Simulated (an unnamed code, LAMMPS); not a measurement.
# Which site? F in place of O in amorphous SiO1.7 (154 atoms)

Aim: make F in place of O at several sites of amorphous SiO1.7 (154 atoms), relax each, and compare their energies.

Calculated with the unnamed code; Kohn-Sham DFT, PBE, PAW (set soft_2), plane waves.

### 1. The structure

The cell holds 154 atoms: 57 Si and 97 O. Cell: a = 13.312 Å, b = 13.312 Å, c = 13.312 Å, α = 90.0°, β = 90.0°, γ = 90.0°. 154 atoms (57 Si, 97 O) placed at random at 2.22 g/cm³, melted at 5000 K for 10 ps at fixed volume with the Tersoff Si-O potential (Munetoh et al., Comput. Mater. Sci. 39, 334 (2007)). Quenched from 5000 K to 100 K at 10 K/ps and fixed volume, held 5 ps.

What the set-up can't give: The quench rate of 10 K/ps is orders of magnitude faster than experiment, which tends to freeze in extra defects. The starting topology of bonds comes from the classical model, and needn't be the one that DFT or experiment would give. The Brillouin zone is sampled at Γ only, in a cell whose shortest periodic width is 13 Å.

### 2. Single point at the start

The forces at the start show how far the geometry lies from a minimum of this functional.

Input file input.yaml:

```yaml
crystal:
  lattice:
    - [13.3125, 0.0, 0.0]
    - [0.0, 13.3125, 0.0]
    - [0.0, 0.0, 13.3125]
  atoms:
    - { symbol: Si, position: [0.10475, 0.1556, 0.19995] }
    - { symbol: Si, position: [0.35698, 0.59641, 0.11771] }
    - { symbol: Si, position: [0.17292, 0.8513, 0.15782] }
    - { symbol: Si, position: [0.6326, 0.37725, 0.54095] }
    - { symbol: Si, position: [0.21554, 0.00285, 0.07493] }
    - { symbol: Si, position: [0.97669, 0.78141, 0.67619] }
    - { symbol: Si, position: [0.12003, 0.38543, 0.18606] }
    - { symbol: Si, position: [0.39286, 0.30338, 0.31384] }
    - { symbol: Si, position: [0.65649, 0.77681, 0.93842] }
    - { symbol: Si, position: [0.89188, 0.76212, 0.96429] }
    - { symbol: Si, position: [0.26743, 0.50472, 0.3115] }
    - { symbol: Si, position: [0.60447, 0.34794, 0.23153] }
    - { symbol: Si, position: [0.33117, 0.55797, 0.73748] }
    - { symbol: Si, position: [0.66835, 0.0957, 0.07509] }
    - { symbol: Si, position: [0.01519, 0.00276, 0.23029] }
    - { symbol: Si, position: [0.36165, 0.90428, 0.69295] }
    - { symbol: Si, position: [0.54652, 0.98681, 0.93134] }
    - { symbol: Si, position: [0.60073, 0.09847, 0.54254] }
    - { symbol: Si, position: [0.1834, 0.69764, 0.98809] }
    - { symbol: Si, position: [0.8532, 0.40206, 0.47296] }
    - { symbol: Si, position: [0.03516, 0.19595, 0.96734] }
    - { symbol: Si, position: [0.19381, 0.7551, 0.76207] }
    - { symbol: Si, position: [0.73002, 0.68317, 0.30353] }
    - { symbol: Si, position: [0.92485, 0.65399, 0.17714] }
    - { symbol: Si, position: [0.39435, 0.01688, 0.48525] }
    - { symbol: Si, position: [0.70963, 0.89278, 0.4019] }
    - { symbol: Si, position: [0.7989, 0.07375, 0.27721] }
    - { symbol: Si, position: [0.66358, 0.66937, 0.72991] }
    - { symbol: Si, position: [0.00119, 0.19108, 0.62985] }
    - { symbol: Si, position: [0.37588, 0.02914, 0.89981] }
    - { symbol: Si, position: [0.0217, 0.97225, 0.93925] }
    - { symbol: Si, position: [0.59613, 0.31872, 0.00179] }
    [... 116 atom lines left out ...]
    - { symbol: O, position: [0.52047, 0.84421, 0.17598] }
    - { symbol: O, position: [0.07427, 0.89837, 0.22089] }
    - { symbol: O, position: [0.19608, 0.70184, 0.36864] }
    - { symbol: O, position: [0.00625, 0.65369, 0.4623] }
    - { symbol: O, position: [0.29962, 0.33147, 0.9423] }
    - { symbol: O, position: [0.66279, 0.14765, 0.44648] }
kpoints:
  mp_grid: { grid: [1, 1, 1] }
hamiltonian:
  xc: pbe
scf:
  occupations: { method: gaussian, width: 0.025 }
output:
  forces: true
```

The run is started by

```sh
$ dft run input.yaml --threads 4 --pin off --max-ram 8192MiB --backend cpu --events-out ev --progress --plain --runs-dir out
```

Numbers of over 12 decimals in the logs are rounded to 6 here.

Log:

```text
[...]
Pseudopotentials: kind: paw
Pseudopotential: Si, paw, valence charge 4, recommended cutoff 420 eV (normal), Si.paw
Pseudopotential: O, paw, valence charge 6, recommended cutoff 420 eV (normal), O.paw
[...]
Crystal: 154 atoms, lattice volume = 2359.277 Å³
Basis set: ecut = 420 eV, 46297 PW (Γ), exchange–correlation on 180×180×180 points (8 copies of the dense FFT grid, shifted against one another)
Bands: 559, of which v1, the nominal top of the filled ones, is band 405 counted from 1 (404 counted from 0)
Symmetry: 1 space group operations
Space group: P1 (ITA 1), of the structure as read, at distance tolerance 1.3e-4 Å
k-points: 1
[...]
Initial density: superposition of atomic densities (neutral atoms: chi_scale 0, normalization atom), corrected by the library's trained network
Initial wavefunctions: pseudopotential atomic-orbital guess
[...]
SCF iter   1: F=—  HF=-91360.852060 eV  |F-HF|=—  |Δ(HF+E_count)|=         —  Δρ=1.47e-2  dr2=2.14e1  ethr=1.77e-3  ⟨swp⟩=6.0  Hψ=2698  notcnv=0  defer=82
preconditioner: auto → LDOS  [insulator: Δε(μ)=0.087 eV  Ē_g=14.630 eV  σ=0.025 eV  W_gap=0.99  n_scr=460 (ndim 8)  ℏωp=21.4 eV  f_vac=0.194  D(μ)=4.39/eV (n_scr^D=6)  ε∞_Penn≈3.1  β→1.0]
SCF iter   2: F=—  HF=-91362.071269 eV  |F-HF|=—  |Δ(HF+E_count)|=    1.22e0  Δρ=1.91e-2  dr2=3.54e1  ethr=1.77e-3  ⟨swp⟩=4.0  Hψ=974  notcnv=0  defer=144
SCF iter   3: F=—  HF=-91359.200449 eV  |F-HF|=—  |Δ(HF+E_count)|=    2.87e0  Δρ=7.23e-3  dr2=5.75e0  ethr=1.77e-3  ⟨swp⟩=3.0  Hψ=1082  notcnv=0  defer=144
SCF iter   4: F=—  HF=-91358.878668 eV  |F-HF|=—  |Δ(HF+E_count)|=   3.22e-1  Δρ=3.63e-3  dr2=1.27e0  ethr=7.10e-4  ⟨swp⟩=3.0  Hψ=977  notcnv=0  defer=54
automatic band count: iteration 4 solves 469 bands in place of 559: the levels show a gap, and the empty bands left out lie too high to hold charge; the band table lists the bands solved (type scf.n_extra_bands for more)
SCF iter   5: F=—  HF=-91358.851000 eV  |F-HF|=—  |Δ(HF+E_count)|=   2.77e-2  Δρ=2.25e-3  dr2=5.43e-1  ethr=1.56e-4  ⟨swp⟩=2.0  Hψ=434  notcnv=0  defer=54
SCF iter   6: F=—  HF=-91358.831934 eV  |F-HF|=—  |Δ(HF+E_count)|=   1.91e-2  Δρ=1.40e-3  dr2=1.70e-1  ethr=6.70e-5  ⟨swp⟩=2.0  Hψ=436  notcnv=0  defer=54
SCF iter   7: F=—  HF=-91358.825569 eV  |F-HF|=—  |Δ(HF+E_count)|=   6.37e-3  Δρ=9.08e-4  dr2=7.38e-2  ethr=2.09e-5  ⟨swp⟩=3.0  Hψ=908  notcnv=0  defer=144
automatic band count: iteration 7 solves 559 bands in place of 469: the levels no longer show a gap clear of their residuals, so the SCF keeps every band
SCF iter   8: F=—  HF=-91358.823529 eV  |F-HF|=—  |Δ(HF+E_count)|=   2.04e-3  Δρ=5.31e-4  dr2=1.57e-2  ethr=9.12e-6  ⟨swp⟩=1.0  Hψ=643  notcnv=0  defer=144
SCF iter   9: F=—  HF=-91358.822394 eV  |F-HF|=—  |Δ(HF+E_count)|=   1.14e-3  Δρ=4.46e-4  dr2=1.53e-2  ethr=1.94e-6  ⟨swp⟩=2.0  Hψ=435  notcnv=0  defer=144
[...]
SCF iter  23: F=—  HF=-91358.821602 eV  |F-HF|=—  |Δ(HF+E_count)|=   3.09e-8  Δρ=1.89e-6  dr2=1.64e-7  ethr=4.78e-11  ⟨swp⟩=2.0  Hψ=434  notcnv=0  defer=144
SCF iter  24: F=-91358.821602 eV  HF=-91358.821602 eV  |F-HF|=4.96e-8  |Δ(HF+E_count)|=   2.12e-9  Δρ=1.35e-6  dr2=7.79e-8  ethr=1.23e-11  ⟨swp⟩=3.0  Hψ=1364  notcnv=0
SCF 1 converged in 24 iterations: F = -91358.821602 eV  dr2 = 7.79e-8
[...]
SCF converged after 24 iterations
Free energy (F): -91358.821602 eV
Harris-Foulkes:  -91358.821602 eV  (|F-HF|=4.96e-8)
Internal energy: -91358.800022 eV  (E = F + TS)
E sigma→0 (E₀):  -91358.810812 eV
Entropy (-TS):   -0.021580 eV (-0.140 meV/atom)
Fermi energy:    6.120040 eV
--- Per-component energies (eV) ---
[...]
Σ components = -91358.821602   (vs F -91358.821602, Δ=0.00e0)
--- Forces (eV/Å), atoms counted from 1 ---
  atom   1  Si    -2.31283260     0.40897377    -0.68423144
  atom   2  Si     1.68581002    -0.34626825    -4.32553779
  atom   3  Si    -0.35595424     2.27124380    -0.67700951
  atom   4  Si    -1.80902253     0.16036172     1.98038686
[...]
atom 154  O      0.67750047     2.49506327    -0.31701443
  max |Σ_I F_I| component: 2.20e-5 eV/Å
```

Wall time 63 s (4 threads of Arm Neoverse V2, shared host); peak memory 3.4 GiB; 3.9 min of CPU time.

In the SCF lines HF is the Harris–Foulkes energy and dr2 the Hartree energy of the density residual, in eV; the loop may stop once dr2 is under the threshold and the program's other checks hold. Hψ counts applications of the Hamiltonian.

The r.m.s. force at the start is 1.3 eV/Å.

### 3. Relaxation

The atoms are relaxed in the fixed cell, aiming at the force tolerance of the input.

Input file input.yaml:

```yaml
crystal:
  lattice:
    - [13.3125, 0.0, 0.0]
    - [0.0, 13.3125, 0.0]
    - [0.0, 0.0, 13.3125]
  atoms:
    [... the 154 atom lines of step 2 ...]
kpoints:
  mp_grid: { grid: [1, 1, 1] }
hamiltonian:
  xc: pbe
scf:
  occupations: { method: gaussian, width: 0.025 }
output:
  forces: true
relax:
  f_tol: 0.05
  max_steps: 120
```

Log:

```text
[...]
Crystal: 154 atoms, lattice volume = 2359.277 Å³
Basis set: ecut = 420 eV, 46297 PW (Γ), exchange–correlation on 180×180×180 points (8 copies of the dense FFT grid, shifted against one another)
Bands: 559, of which v1, the nominal top of the filled ones, is band 405 counted from 1 (404 counted from 0)
Symmetry: 1 space group operations
[...]
k-points: 1
[...]
SCF iter   1: F=—  HF=-91360.852061 eV  |F-HF|=—  |Δ(HF+E_count)|=         —  Δρ=1.47e-2  dr2=2.14e1  ethr=1.77e-3  ⟨swp⟩=6.0  Hψ=2698  notcnv=0  defer=82
[...]
SCF iter  16: F=-91358.821575 eV  HF=-91358.821608 eV  |F-HF|=3.24e-5  |Δ(HF+E_count)|=   7.22e-6  Δρ=2.89e-5  dr2=4.72e-5  ethr=7.72e-9  ⟨swp⟩=4.0  Hψ=1368  notcnv=0
SCF 1 converged in 16 iterations: F = -91358.821575 eV  dr2 = 4.72e-5
[...]
relax step   1: F+E_penalty+E_count = -91358.82157540 eV  Δ(F+E_penalty+E_count) = +0.000e0 eV  max|allowed force component| = 4.793e0 eV/Å  Δτ_max = 0.0000 Å  (16 SCF iters, dr2 threshold 6.25e-5 eV, accepted)
[...]
relax step   2: F+E_penalty+E_count = -91371.07594279 eV  Δ(F+E_penalty+E_count) = -1.225e1 eV  max|allowed force component| = 4.404e0 eV/Å  Δτ_max = 0.1959 Å  (13 SCF iters, dr2 threshold 1.00e-4 eV, accepted)
[...]
relax step   3: F+E_penalty+E_count = -91380.69405293 eV  Δ(F+E_penalty+E_count) = -9.618e0 eV  max|allowed force component| = 3.166e0 eV/Å  Δτ_max = 0.1992 Å  (15 SCF iters, dr2 threshold 1.00e-4 eV, accepted)
relax step   4: F+E_penalty+E_count = -91387.48596088 eV  Δ(F+E_penalty+E_count) = -6.792e0 eV  max|allowed force component| = 2.865e0 eV/Å  Δτ_max = 0.1950 Å  (20 SCF iters, dr2 threshold 1.00e-4 eV, accepted)
relax step   5: F+E_penalty+E_count = -91392.13661443 eV  Δ(F+E_penalty+E_count) = -4.651e0 eV  max|allowed force component| = 2.100e0 eV/Å  Δτ_max = 0.1950 Å  (18 SCF iters, dr2 threshold 1.00e-4 eV, accepted)
relax step   6: F+E_penalty+E_count = -91395.12778282 eV  Δ(F+E_penalty+E_count) = -2.991e0 eV  max|allowed force component| = 1.596e0 eV/Å  Δτ_max = 0.1986 Å  (14 SCF iters, dr2 threshold 1.00e-4 eV, accepted)
relax step   7: F+E_penalty+E_count = -91397.48053184 eV  Δ(F+E_penalty+E_count) = -2.353e0 eV  max|allowed force component| = 1.130e0 eV/Å  Δτ_max = 0.1985 Å  (15 SCF iters, dr2 threshold 1.00e-4 eV, accepted)
relax step   8: F+E_penalty+E_count = -91399.30049994 eV  Δ(F+E_penalty+E_count) = -1.820e0 eV  max|allowed force component| = 9.546e-1 eV/Å  Δτ_max = 0.1954 Å  (14 SCF iters, dr2 threshold 1.00e-4 eV, accepted)
relax step   9: F+E_penalty+E_count = -91400.87248388 eV  Δ(F+E_penalty+E_count) = -1.572e0 eV  max|allowed force component| = 1.280e0 eV/Å  Δτ_max = 0.1951 Å  (13 SCF iters, dr2 threshold 1.00e-4 eV, accepted)
relax step  10: F+E_penalty+E_count = -91402.35042654 eV  Δ(F+E_penalty+E_count) = -1.478e0 eV  max|allowed force component| = 9.576e-1 eV/Å  Δτ_max = 0.1929 Å  (12 SCF iters, dr2 threshold 1.00e-4 eV, accepted)
relax step  11: F+E_penalty+E_count = -91403.48059826 eV  Δ(F+E_penalty+E_count) = -1.130e0 eV  max|allowed force component| = 1.602e0 eV/Å  Δτ_max = 0.1957 Å  (17 SCF iters, dr2 threshold 1.00e-4 eV, accepted)
relax step  12: F+E_penalty+E_count = -91404.55501727 eV  Δ(F+E_penalty+E_count) = -1.074e0 eV  max|allowed force component| = 1.700e0 eV/Å  Δτ_max = 0.1952 Å  (24 SCF iters, dr2 threshold 1.00e-4 eV, accepted)
relax step  13: F+E_penalty+E_count = -91405.34986936 eV  Δ(F+E_penalty+E_count) = -7.949e-1 eV  max|allowed force component| = 9.795e-1 eV/Å  Δτ_max = 0.1955 Å  (17 SCF iters, dr2 threshold 1.00e-4 eV, accepted)
relax step  14: F+E_penalty+E_count = -91406.17267939 eV  Δ(F+E_penalty+E_count) = -8.228e-1 eV  max|allowed force component| = 1.272e0 eV/Å  Δτ_max = 0.1950 Å  (16 SCF iters, dr2 threshold 1.00e-4 eV, accepted)
relax step  15: F+E_penalty+E_count = -91407.40847806 eV  Δ(F+E_penalty+E_count) = -1.236e0 eV  max|allowed force component| = 1.048e0 eV/Å  Δτ_max = 0.1942 Å  (18 SCF iters, dr2 threshold 1.00e-4 eV, accepted)
relax step  16: F+E_penalty+E_count = -91408.61849693 eV  Δ(F+E_penalty+E_count) = -1.210e0 eV  max|allowed force component| = 7.843e-1 eV/Å  Δτ_max = 0.1941 Å  (8 SCF iters, dr2 threshold 1.00e-4 eV, accepted)
relax step  17: F+E_penalty+E_count = -91409.37325636 eV  Δ(F+E_penalty+E_count) = -7.548e-1 eV  max|allowed force component| = 1.072e0 eV/Å  Δτ_max = 0.1977 Å  (6 SCF iters, dr2 threshold 1.00e-4 eV, accepted)
relax step  18: F+E_penalty+E_count = -91409.85944717 eV  Δ(F+E_penalty+E_count) = -4.862e-1 eV  max|allowed force component| = 9.121e-1 eV/Å  Δτ_max = 0.1932 Å  (7 SCF iters, dr2 threshold 1.00e-4 eV, accepted)
relax step  19: F+E_penalty+E_count = -91410.15083352 eV  Δ(F+E_penalty+E_count) = -2.914e-1 eV  max|allowed force component| = 4.792e-1 eV/Å  Δτ_max = 0.1113 Å  (6 SCF iters, dr2 threshold 1.00e-4 eV, accepted)
relax step  20: F+E_penalty+E_count = -91410.47362092 eV  Δ(F+E_penalty+E_count) = -3.228e-1 eV  max|allowed force component| = 3.100e-1 eV/Å  Δτ_max = 0.2000 Å  (7 SCF iters, dr2 threshold 6.34e-5 eV, accepted)
relax step  21: F+E_penalty+E_count = -91410.68711240 eV  Δ(F+E_penalty+E_count) = -2.135e-1 eV  max|allowed force component| = 3.298e-1 eV/Å  Δτ_max = 0.1943 Å  (7 SCF iters, dr2 threshold 2.65e-5 eV, accepted)
relax step  22: F+E_penalty+E_count = -91410.84153969 eV  Δ(F+E_penalty+E_count) = -1.544e-1 eV  max|allowed force component| = 2.932e-1 eV/Å  Δτ_max = 0.1965 Å  (6 SCF iters, dr2 threshold 4.55e-5 eV, accepted)
relax step  23: F+E_penalty+E_count = -91410.97462863 eV  Δ(F+E_penalty+E_count) = -1.331e-1 eV  max|allowed force component| = 2.454e-1 eV/Å  Δτ_max = 0.1951 Å  (6 SCF iters, dr2 threshold 6.80e-5 eV, accepted)
relax step  24: F+E_penalty+E_count = -91411.07622306 eV  Δ(F+E_penalty+E_count) = -1.016e-1 eV  max|allowed force component| = 2.888e-1 eV/Å  Δτ_max = 0.1948 Å  (6 SCF iters, dr2 threshold 4.22e-5 eV, accepted)
[...]
relax step  29: F+E_penalty+E_count = -91411.32787611 eV  Δ(F+E_penalty+E_count) = -2.397e-2 eV  max|allowed force component| = 2.096e0 eV/Å  Δτ_max = 0.1804 Å  (6 SCF iters, dr2 threshold 1.00e-4 eV, accepted)
relax step  30: F+E_penalty+E_count = -91411.49590992 eV  Δ(F+E_penalty+E_count) = -1.680e-1 eV  max|allowed force component| = 6.001e-1 eV/Å  Δτ_max = 0.0589 Å  (5 SCF iters, dr2 threshold 1.00e-4 eV, accepted)
relax step  31: F+E_penalty+E_count = -91411.92265162 eV  Δ(F+E_penalty+E_count) = -4.267e-1 eV  max|allowed force component| = 7.316e-1 eV/Å  Δτ_max = 0.2000 Å  (7 SCF iters, dr2 threshold 2.95e-5 eV, accepted)
relax step  32: F+E_penalty+E_count = -91412.26255867 eV  Δ(F+E_penalty+E_count) = -3.399e-1 eV  max|allowed force component| = 7.365e-1 eV/Å  Δτ_max = 0.1940 Å  (6 SCF iters, dr2 threshold 4.39e-5 eV, accepted)
relax step  33: F+E_penalty+E_count = -91412.41168483 eV  Δ(F+E_penalty+E_count) = -1.491e-1 eV  max|allowed force component| = 6.299e-1 eV/Å  Δτ_max = 0.1742 Å  (6 SCF iters, dr2 threshold 1.00e-4 eV, accepted)
relax step  34: F+E_penalty+E_count = -91412.50489378 eV  Δ(F+E_penalty+E_count) = -9.321e-2 eV  max|allowed force component| = 8.740e-1 eV/Å  Δτ_max = 0.2000 Å  (6 SCF iters, dr2 threshold 1.00e-4 eV, accepted)
relax step  35: F+E_penalty+E_count = -91412.63566861 eV  Δ(F+E_penalty+E_count) = -1.308e-1 eV  max|allowed force component| = 3.717e-1 eV/Å  Δτ_max = 0.1377 Å  (5 SCF iters, dr2 threshold 1.00e-4 eV, accepted)
relax step  36: F+E_penalty+E_count = -91412.64113050 eV  Δ(F+E_penalty+E_count) = -5.462e-3 eV  max|allowed force component| = 5.418e-1 eV/Å  Δτ_max = 0.0711 Å  (6 SCF iters, dr2 threshold 2.50e-5 eV, accepted)
relax step  37: F+E_penalty+E_count = -91412.47696096 eV  Δ(F+E_penalty+E_count) = +1.642e-1 eV  max|allowed force component| = 7.049e-1 eV/Å  Δτ_max = 0.2000 Å  (7 SCF iters, dr2 threshold 5.31e-5 eV, rejected (line search))
relax step  38: F+E_penalty+E_count = -91412.69704206 eV  Δ(F+E_penalty+E_count) = -5.591e-2 eV  max|allowed force component| = 9.058e-2 eV/Å  Δτ_max = 0.0897 Å  (9 SCF iters, accepted)
relax step  39: F+E_penalty+E_count = -91412.70084152 eV  Δ(F+E_penalty+E_count) = -3.799e-3 eV  max|allowed force component| = 1.130e-1 eV/Å  Δτ_max = 0.0398 Å  (8 SCF iters, accepted)
[...]
relax step  40: F+E_penalty+E_count = -91412.70622997 eV  Δ(F+E_penalty+E_count) = -5.388e-3 eV  max|allowed force component| = 4.830e-2 eV/Å  Δτ_max = 0.0228 Å  (7 SCF iters, accepted)
SCF converged after 7 iterations
Free energy (F): -91412.706230 eV
[...]
Internal energy: -91412.706230 eV  (E = F + TS)
E sigma→0 (E₀):  -91412.706230 eV
Fermi energy:    5.604292 eV
[...]
--- Forces (eV/Å), atoms counted from 1 ---
  atom   1  Si    -0.00503922     0.01298920     0.00840474
  atom   2  Si    -0.00753853    -0.00506714     0.01167097
  atom   3  Si     0.00185082     0.01163927    -0.00288548
  atom   4  Si     0.02579296    -0.01804802     0.00992957
  atom   5  Si     0.00576963    -0.02534772     0.00040988
  atom   6  Si    -0.00566319     0.00941712     0.00405957
  atom   7  Si    -0.01387228     0.01275240     0.00868914
  atom   8  Si     0.00551758     0.00578658    -0.00173182
  atom   9  Si    -0.02348241    -0.00334407     0.00681057
  atom  10  Si    -0.01361296     0.00005305    -0.00781540
  atom  11  Si     0.00621351     0.00434299     0.00500671
  atom  12  Si     0.01494695    -0.00735127     0.02686542
  atom  13  Si     0.00882733    -0.00161502     0.01505906
  atom  14  Si     0.00613267     0.00284756    -0.00091693
[...]
atom 153  O     -0.00527970     0.00876506     0.00337074
  atom 154  O     -0.04375976     0.00304780    -0.03170368
  max |Σ_I F_I| component: 5.39e-5 eV/Å
--- Relaxed structure (40 steps of the walk, 39 accepted, 0 SCFs on fresh bases) ---
  F+E_penalty+E_count = -91412.70622997 eV   max|allowed force component| = 4.830e-2 eV/Å
  atoms:
    - { symbol: Si, position: [0.044089, 0.180795, 0.179719] }
    - { symbol: Si, position: [0.368001, 0.596310, 0.112475] }
    - { symbol: Si, position: [0.169259, 0.843416, 0.151188] }
    - { symbol: Si, position: [0.595936, 0.378263, 0.562314] }
[...]
- { symbol: O, position: [0.685274, 0.176118, 0.444291] }
```

Wall time 21 min (4 threads); peak memory 3.4 GiB.

The relaxation converged after 40 steps, 53.9 eV below its start, with a largest force component of 0.048 eV/Å.

[end of part 1 of 3]

[Logs are printed without paths, hosts, clocks, repeated set-up lines and the standing remarks that a program may print on its own settings, such as how far it seeks lower states.]

[Hosts, paths, dates, database ids (printed as entryN), source tags and the programs' standing remarks are cut or masked in the printed files.]
